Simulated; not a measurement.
# Self-trapping of an added electron in MgB2C2 (Pnnm), part 2 of 2

Aim: find out whether an added electron stays on one B atom in MgB2C2 (Pnnm) by distorting the lattice there, how its energy compares with the band edge, and how the answer depends on the level of theory. The model is a cell of 60 host atoms.

Plane-wave PAW DFT, PBE0; relaxation of all atoms of a supercell at fixed charge in a uniform background; PAW set soft_1.

So far: Set-up; Relaxation with the electron, PBE0.

In doubt: the hybrid run may have settled on a false gap or state (step 2), so the values of those runs are not to be relied on; a hybrid run on one k-point (steps 2, 4), which bears on gaps, levels and energies.

**2. Relaxation with the electron, PBE0 (continued)**

The steps of the relaxation:

| step | energy less that of the first step (eV) | largest force component (eV/Å) |
| --- | --- | --- |
| 1 | 0.0000 | 5.4573 |
| 2 | -1.7766 | 2.3697 |
| 3 | -2.1564 | 0.2027 |
| 4 | -2.1669 | 0.0590 |
| 5 | -2.1681 | 0.0416 |
| 6 | -2.1697 | 0.0147 |

The atoms that moved most (Å, from the sites as typed, ahead of the random displacement, the mean shift of all atoms taken out):

| atom | dx | dy | dz | length |
| --- | --- | --- | --- | --- |
| C57 | 0.115 | -0.006 | -0.176 | 0.210 |
| C37 | 0.112 | -0.010 | 0.175 | 0.208 |
| C35 | -0.175 | -0.034 | 0.001 | 0.179 |
| C20 | -0.019 | 0.016 | 0.001 | 0.025 |
| C55 | 0.014 | 0.020 | 0.001 | 0.025 |
| C56 | 0.014 | 0.020 | 0.001 | 0.024 |
| C19 | -0.019 | 0.015 | 0.001 | 0.024 |
| C40 | -0.014 | 0.019 | 0.001 | 0.024 |

The moves above count from the input, in which the atoms at the trial site were already displaced.

Neighbours of the ideal centre at the end:

| atom | distance (Å) |
| --- | --- |
| B25 | 0.023 |
| C57 | 1.580 |
| C37 | 1.584 |
| C35 | 1.589 |
| Mg21 | 2.424 |
| Mg44 | 2.432 |
| Mg24 | 2.436 |
| B51 | 2.702 |
| B31 | 2.703 |
| B52 | 2.709 |
| B32 | 2.710 |

The sizes of the moments in the atoms' spheres add to about 0.4 μB, shared by about 30 atoms in effect: the carrier has spread out.

**3. The states that it is compared with**

Its energy has a meaning only beside the cell without the carrier and the carrier left in the undistorted cell, under the same functional.

Times on 4 threads of Arm Neoverse N1, shared host:

| charge | start | kind | largest moment on one atom (μB) | time |
| --- | --- | --- | --- | --- |
| 0 | ideal sites | relaxation | - | 3.3 min |
| −1 | the relaxed neutral cell | single point, state in doubt | 0.01 | 3.5 min |

**4. States in the gap, PBE0**

A single point on the relaxed atoms asks for the levels and how far each is spread.

Input file qm1_M1_trap.hyb/input.yaml:

```yaml
crystal:
  checkpoint: "../qm1_M1_trap.hrelax.run"
  host: checkpoint
total_charge: -1
basis:
  ecutwfc: 420
  xc_grid: 2
hamiltonian:
  xc: pbe0
  pseudopotentials: { kind: paw, paw: { folder: soft_1 } }
kpoints:
  mp_grid: { grid: [1, 1, 1] }
magnetization:
  spin_polarized: true
  initial_magnetization: 1
  spin_locking: { lock_magnetization: hard }
scf:
  occupations: { method: fixed }
  max_iter: 80
output:
  forces: true
  charged_corrections:
    epsilon: [10.49, 6.47, 9.36]
    static_epsilon: [15.97, 10.3, 13.23]
    defect_position: [0.306868, 0.422731, 0.5]
  eigenvalues: true
  eigenstates: { localisation: true }
  populations: true
  efg: {}
  write_density: true
  write_potential: true
  volumetric_format: npy
checkpoint:
  read: "../qm1_M1_trap.hrelax.run"
  write: "../qm1_M1_trap.hyb.run"
  compress: false
  write_wavefunctions: true
  write_every: 100000
```

Launch:

```console
$ dft run input.yaml --threads 4 --pin off --max-ram 9420MiB --backend cpu --events-out ev --progress --plain --runs-dir out
```

Numbers of over 12 decimals in the logs are rounded to 6 here.

Log:

```text
[...]
crystal.checkpoint: the structure is that of <dir>, a `relax` run, at its step 6: its result, under pbe0 at a charge of -1 e; 60 atoms read, 1 with a starting moment; crystal.structure_sha256 for this input is
[...]
Crystal: 60 atoms, lattice volume = 549.435 Å³
Basis set: ecut = 420 eV, 10723 PW (Γ), exchange–correlation on 120×120×120 points (8 copies of the dense FFT grid, shifted against one another)
Bands: 205, of which v1, the nominal top of the filled ones, is band 145 counted from 1 (144 counted from 0)
Symmetry: 1 space group operations
[...]
k-points: 1
[...]
Stability of the state it starts from, as read at its close in the collinear treatment: not read, because the functional holds exact exchange (a hybrid, or Hartree-Fock), whose exchange loop this test does not read (fock_operator); its run was given moments
[...]
Frozen-core exchange: fock
[...]
SCF iter   2: F=-32861.845495 eV  HF=-32861.845495 eV  |F-HF|=1.89e-10  |Δ(HF+E_count)|=   2.69e-9  Δρ=1.10e-6 (↑1.10e-6 ↓7.83e-7)  dr2=7.05e-9  dr2_m=2.06e-9  M=1.000 μB ∫|m|=1.424 μB  ethr=7.91e-12 (applied; sched 4.21e-12)  ⟨swp⟩=3.5  Hψ=961  notcnv=0
SCF 1 converged in 2 iterations: F = -32861.845495 eV  dr2 = 7.05e-9
[...]
hybrid outer 1: dexx = +9.971e-9 eV, tail = 2.33e-8 eV
[...]
SCF 2 converged in 7 iterations: F = -32861.845495 eV  dr2 = 9.65e-10
[...]
atom  35  C  V_zz =    +2.611968   η = 0.1843   by run symmetry: allowed
[...]
atom  37  C  V_zz =    +2.724999   η = 0.1873   by run symmetry: allowed
[...]
atom  44  Mg V_zz =    +0.724198   η = 0.2844   by run symmetry: allowed
[...]
atom  51  B  V_zz =    +3.135643   η = 0.1630   by run symmetry: allowed
[...]
atom  52  B  V_zz =    +3.134460   η = 0.1631   by run symmetry: allowed
[...]
atom  57  C  V_zz =    +2.681327   η = 0.1891   by run symmetry: allowed
[...]
F Makov-Payne    = n/a  (the rows are of the electrons' constant alone; dft place-levels tells what screens the charge)
[...]
--- Band table (eV) ---
[...]
--- Löwdin populations: 60 sites ---
  site symbol       q [e]    m [muB]
     0     Mg      8.3122     0.0015
     1     Mg      8.3122     0.0015
[...]
20     Mg      8.3103     0.0038
[...]
23     Mg      8.3130    -0.0007
    24      B      3.1718     0.0981
[...]
30      B      3.1359     0.0097
[...]
34      C      4.6708    -0.0082
  [... 1 atom left out ...]
    36      C      4.6641    -0.0133
  [... 6 atoms left out ...]
    43     Mg      8.3119     0.0014
  [... 6 atoms left out ...]
    50      B      3.1516     0.0481
    51      B      3.1518     0.0482
  [... 4 atoms left out ...]
    56      C      4.6667    -0.0113
  [... 3 atoms left out ...]
  spilling = 0.005479 (of n_electrons = 289.000000)
[key lines of the parts left out:]
Magnetization: 1.0000 μB (145.0000 up, 144.0000 down)
Free energy (F): -32861.845495 eV
Fermi energy:    9.087785 (↑ 9.087785, ↓ 7.206494) eV
```

Elapsed: 2.5 min, on 4 threads of Arm Neoverse N1, shared host; peak memory 1.5 GiB.

States next to the filling edge at the first k-point, on the run's own zero (eigenstates.tsv). The participation number counts the atoms that a state is spread over, of 60; bands count from 0.

| spin | band | energy (eV) | occupation | participation | largest share on | share |
| --- | --- | --- | --- | --- | --- | --- |
| down | 138 | 6.178 | 1.00 | 30.5 | C55 | 0.06 |
| down | 139 | 6.183 | 1.00 | 33.4 | C19 | 0.06 |
| down | 140 | 6.196 | 1.00 | 35.4 | C34 | 0.06 |
| down | 141 | 6.476 | 1.00 | 46.5 | C39 | 0.03 |
| down | 142 | 6.561 | 1.00 | 46.1 | C37 | 0.03 |
| down | 143 | 7.207 | 1.00 | 44.8 | C35 | 0.03 |
| down | 144 | 10.337 | 0.00 | 32.5 | B31 | 0.05 |
| down | 145 | 10.404 | 0.00 | 32.0 | B25 | 0.05 |
| down | 146 | 10.684 | 0.00 | 52.2 | B9 | 0.02 |
| down | 147 | 11.458 | 0.00 | 55.1 | Mg24 | 0.03 |
| down | 148 | 11.524 | 0.00 | 31.6 | B30 | 0.05 |
| up | 139 | 6.199 | 1.00 | 30.8 | C37 | 0.06 |
| up | 140 | 6.202 | 1.00 | 36.5 | C34 | 0.05 |
| up | 141 | 6.469 | 1.00 | 46.6 | C39 | 0.03 |
| up | 142 | 6.554 | 1.00 | 46.2 | C37 | 0.03 |
| up | 143 | 7.216 | 1.00 | 44.8 | C35 | 0.03 |
| up | 144 | 9.088 | 1.00 | 31.8 | B25 | 0.05 |
| up | 145 | 10.251 | 0.00 | 32.7 | B31 | 0.05 |
| up | 146 | 10.501 | 0.00 | 50.9 | B9 | 0.03 |
| up | 147 | 11.402 | 0.00 | 53.9 | Mg24 | 0.03 |
| up | 148 | 11.421 | 0.00 | 31.7 | B28 | 0.05 |
| up | 149 | 11.454 | 0.00 | 31.5 | B30 | 0.05 |

Under PBE0 at the zone centre alone, the highest filled state is spin up, spread over 32 of 60 atoms, and the lowest empty one, 1.16 eV above it, is spin up, spread over 33 of 60 atoms.

Löwdin populations of the atoms near the centre, and their excess over far atoms of the same element, which can also hold differences between inequivalent host sites (the log counts sites from 0):

| atom | distance from the centre (Å) | electrons | excess |
| --- | --- | --- | --- |
| B25 | 0.02 | 3.172 | 0.017 |
| C57 | 1.58 | 4.667 | -0.001 |
| C37 | 1.58 | 4.664 | -0.004 |
| C35 | 1.59 | 4.671 | 0.003 |
| Mg21 | 2.42 | 8.310 | -0.002 |
| Mg44 | 2.43 | 8.312 | 0.000 |
| Mg24 | 2.44 | 8.313 | 0.001 |
| B51 | 2.70 | 3.152 | -0.003 |

Spin density in the ab plane at fractional z = 0.500, through the centre, with atoms of Mg and B and C within 0.45 Å of it.

Ten even steps from '0' (-0.81 × 1e-2 e/Å³) to '9' (4.68 × 1e-2 e/Å³), each cell a mean:
```
111234211111111222277421
111122211111112235545321
111111111111111246983111
111111111112111235784100
111111111111111234454100
101111111101101233332100
111111111111001244432111
211111111111101366532111
121111111111111269743211
111111111111112337753211
111112332111113574232211
111111354211112465211111
111222267421111234211111
112235545321111122211111
111246983111111111111111
111235785100111111111112
111234454100111111111111
101233333100101111111111
001244432111111111111111
101366542111121111111111
111269743211121111111111
112347753211111111211111
113573332211111112332111
112465211111111111354221
```
Columns run along a (8.5 Å), rows up along b (8.5 Å). Atoms in or near the plane, at fractional coordinates: Mg at (0.00, 0.50), Mg at (0.50, 0.00), B at (0.31, 0.42), B at (0.81, 0.92), B at (0.19, 0.08), B at (0.69, 0.58), C at (0.00, 0.22), C at (0.50, 0.72), C at (0.50, 0.28), C at (0.00, 0.78).

Valence density in the ab plane at fractional z = 0.500, through the centre, with atoms of Mg and B and C within 0.45 Å of it. It is the smooth field of the valence electrons, not physical close to the nuclei.

Ten steps, logarithmic in the rise over the least value, from '_' (0 e/Å³) to '@' (23 e/Å³), each cell a mean:
```
________..........__::##@@##::....::::::::......
..____________________::++==..__..::::::::::::..
::..________________........______..::::--------
--::..____________..::::....________....::--====
==--::..________..::------::..________....--====
====--..__________::--====--::..__________..--==
==----..__________..--======--::..________..::--
::::::..__________..::--====----::..________....
........____________..::--------::::..________..
..____________________..::::----::::::..____..::
##--____........________......::::::::::....++%%
@@##::....::::......________....::::::::....++@@
@@##--....::::::::......________..........__::##
++==..__..::::::::::::....____________________::
..________..::::--------::..________________....
....________....::--====--::..____________..::::
--::..________....::======--::..________..::----
==--::..__________..--======--..__________::--==
====--....________..::--====--..__________..--==
======--::..________....::::::..__________..::--
--------::::..________........______________..::
::::----::::::..____::--::..__________________..
....::::::::::::....++####--____........________
____....::::::::....++@@@@##......::::......____
```
Columns run along a (8.5 Å), rows up along b (8.5 Å). Atoms in or near the plane, at fractional coordinates: Mg at (0.00, 0.50), Mg at (0.50, 0.00), B at (0.31, 0.42), B at (0.81, 0.92), B at (0.19, 0.08), B at (0.69, 0.58), C at (0.00, 0.22), C at (0.50, 0.72), C at (0.50, 0.28), C at (0.00, 0.78).

Electrostatic potential energy in the ab plane at fractional z = 0.500, through the centre, with atoms of Mg and B and C within 0.45 Å of it. With pseudopotentials it is smooth inside the atoms' cores, unlike the true potential.

Ten even steps from '0' (-54 eV) to '9' (12 eV), each cell a mean:
```
999998899861005887435899
999999999986336897333799
899999999998878998533688
589999999999999999866764
048999999976799999999851
027999999951269999999972
458999999961038999999997
889999999984237778999999
999999999998777545899988
789999999999998433689865
158999999999998633488730
017898778999999865689830
005887435899999998899861
336897333799999999999986
888998533688999999999998
999999876764589999999999
799999999851049999999976
269999999972027999999951
038999999997448999999961
137878999999889999999985
777545899988899999999998
998433689865689999999999
998633588730158999999999
999865689830017998778999
```
Columns run along a (8.5 Å; values clipped at the 3rd and 97th percentile), rows up along b (8.5 Å). Atoms in or near the plane, at fractional coordinates: Mg at (0.00, 0.50), Mg at (0.50, 0.00), B at (0.31, 0.42), B at (0.81, 0.92), B at (0.19, 0.08), B at (0.69, 0.58), C at (0.00, 0.22), C at (0.50, 0.72), C at (0.50, 0.28), C at (0.00, 0.78).

Uncorrected and at zero smearing, the relaxed cell lies 0.34 eV below the carrier in the undistorted cell.

No level is given here: the program refused to align this charged cell with the host.

**5. Relaxing again with PBEsol**

As a control, the same structure relaxes without exact exchange or U. The start is the structure of PBE0, where the carrier had already spread, so this step is a weak test of trapping.

Input file qm1_M1_trap.semirelax/input.yaml:

```yaml
crystal:
  checkpoint: "../qm1_M1_trap.hrelax.run"
  host: checkpoint
total_charge: -1
basis:
  ecutwfc: 420
  xc_grid: 2
hamiltonian:
  xc: pbesol
  pseudopotentials: { kind: paw, paw: { folder: soft_1 }, xc_functional: pbe }
kpoints:
  mp_grid: { grid: [1, 1, 1] }
magnetization:
  spin_polarized: true
  initial_magnetization: 1
  spin_locking: { lock_magnetization: hard }
scf:
  occupations: { method: fermi_dirac, width: 0.01 }
  max_iter: 80
output:
  forces: true
  charged_corrections:
    epsilon: [10.49, 6.47, 9.36]
    static_epsilon: [15.97, 10.3, 13.23]
    defect_position: [0.306868, 0.422731, 0.5]
relax:
  f_tol: 0.02
  max_steps: 60
  escape_saddle: false
checkpoint:
  read: "../qm1_M1_trap.hrelax.run"
  write: "../qm1_M1_trap.semirelax.run"
  compress: false
  write_wavefunctions: true
  write_every: 100000
```

Run time: 27 s. Hardware: 4 threads; peak memory 1 GiB; 1.7 min of CPU time.

The relaxation took 3 steps and gained 0.01 eV.

From the single point at the end of this step. The sizes of the moments in the atoms' spheres add to about 0.3 μB, shared by about 23 atoms in effect: the carrier has spread out.

No level is given here: the program refused to align this charged cell with the host.

**6. Atoms held, PBE0 (α = 0.3)**

With the atoms held, the share of exact exchange is changed, to see how the carrier and its level follow it. The carrier had already spread in this structure, so this step can't test trapping.

Input file qm1_M1_trap.hyb2/input.yaml:

```yaml
crystal:
  checkpoint: "../qm1_M1_trap.hrelax.run"
  host: checkpoint
total_charge: -1
basis:
  ecutwfc: 420
  xc_grid: 2
hamiltonian:
  xc: { preset: pbe0, exx: 0.3 }
  pseudopotentials: { kind: paw, paw: { folder: soft_1 } }
kpoints:
  mp_grid: { grid: [1, 1, 1] }
magnetization:
  spin_polarized: true
  initial_magnetization: 1
  spin_locking: { lock_magnetization: hard }
scf:
  occupations: { method: fixed }
  max_iter: 80
output:
  forces: true
  charged_corrections:
    epsilon: [10.49, 6.47, 9.36]
    static_epsilon: [15.97, 10.3, 13.23]
    defect_position: [0.306868, 0.422731, 0.5]
  eigenvalues: true
  eigenstates: { localisation: true }
  populations: true
  efg: {}
  write_density: true
  write_potential: true
  volumetric_format: npy
checkpoint:
  read: "../qm1_M1_trap.hrelax.run"
  write: "../qm1_M1_trap.hyb2.run"
  compress: false
  write_wavefunctions: true
  write_every: 100000
```

Wall time 2.9 min (4 threads); peak memory 1.6 GiB.

The sizes of the moments in the atoms' spheres add to about 0.4 μB, shared by more than 30 atoms in effect: the carrier has spread out.

No level is given here: the program refused to align this charged cell with the host.

**7. All levels of theory side by side**

| level of theory | atoms | atoms that share the moment | localised | time for the trial state |
| --- | --- | --- | --- | --- |
| PBE0 † | relaxed | about 30 | no | 16 min |
| PBEsol | relaxed | about 23 | no | 41 s |
| PBE0 (α = 0.3) † | held | more than 30 | no | 2.9 min |

† Here the hybrid relaxation or its single point carries a warning about the state that it reached (a narrow gap in its semilocal warm-up or between frontier levels), so a lower state with the carrier may exist.

**8. What came out**

| Quantity | Value |
| --- | --- |
| carrier localised (PBEsol) | no |
| state found, lowest state in doubt (PBE0) | spread out |

What this shows: With PBE0 the electron did not stay localised from this start: it is shared by about 30 of the 60 atoms in effect. The hybrid relaxation or its single point carries a warning about the state that it reached (a narrow gap in its semilocal warm-up or between frontier levels), so a lower state with the carrier may exist; the numbers describe the state found. It spreads at every relaxed level of theory in the table. Semilocal functionals favour spread carriers, so their answer alone decides nothing. A relaxation step took 2.3 min with PBE0 and 8.9 s with PBEsol. The point with the carrier in the undistorted cell ran without the search for lower states. One trial site was relaxed, so another site or form can lie lower. Keep in mind: sampling at the zone centre alone can move energies of charged and open-shell states by tenths of an eV or more in cells of this size; the images are only 8.3 Å apart.

[Logs are printed without paths, hosts, clocks, repeated set-up lines and the standing remarks that a program may print on its own settings, such as how far it seeks lower states.]

[Hosts, paths, dates, database ids (printed as entryN), source tags and the programs' standing remarks are cut or masked in the printed files.]

[For some hosts the program warned that the k-mesh of the response run may be too coarse for force constants and the static dielectric constant; such warnings are not shown here.]
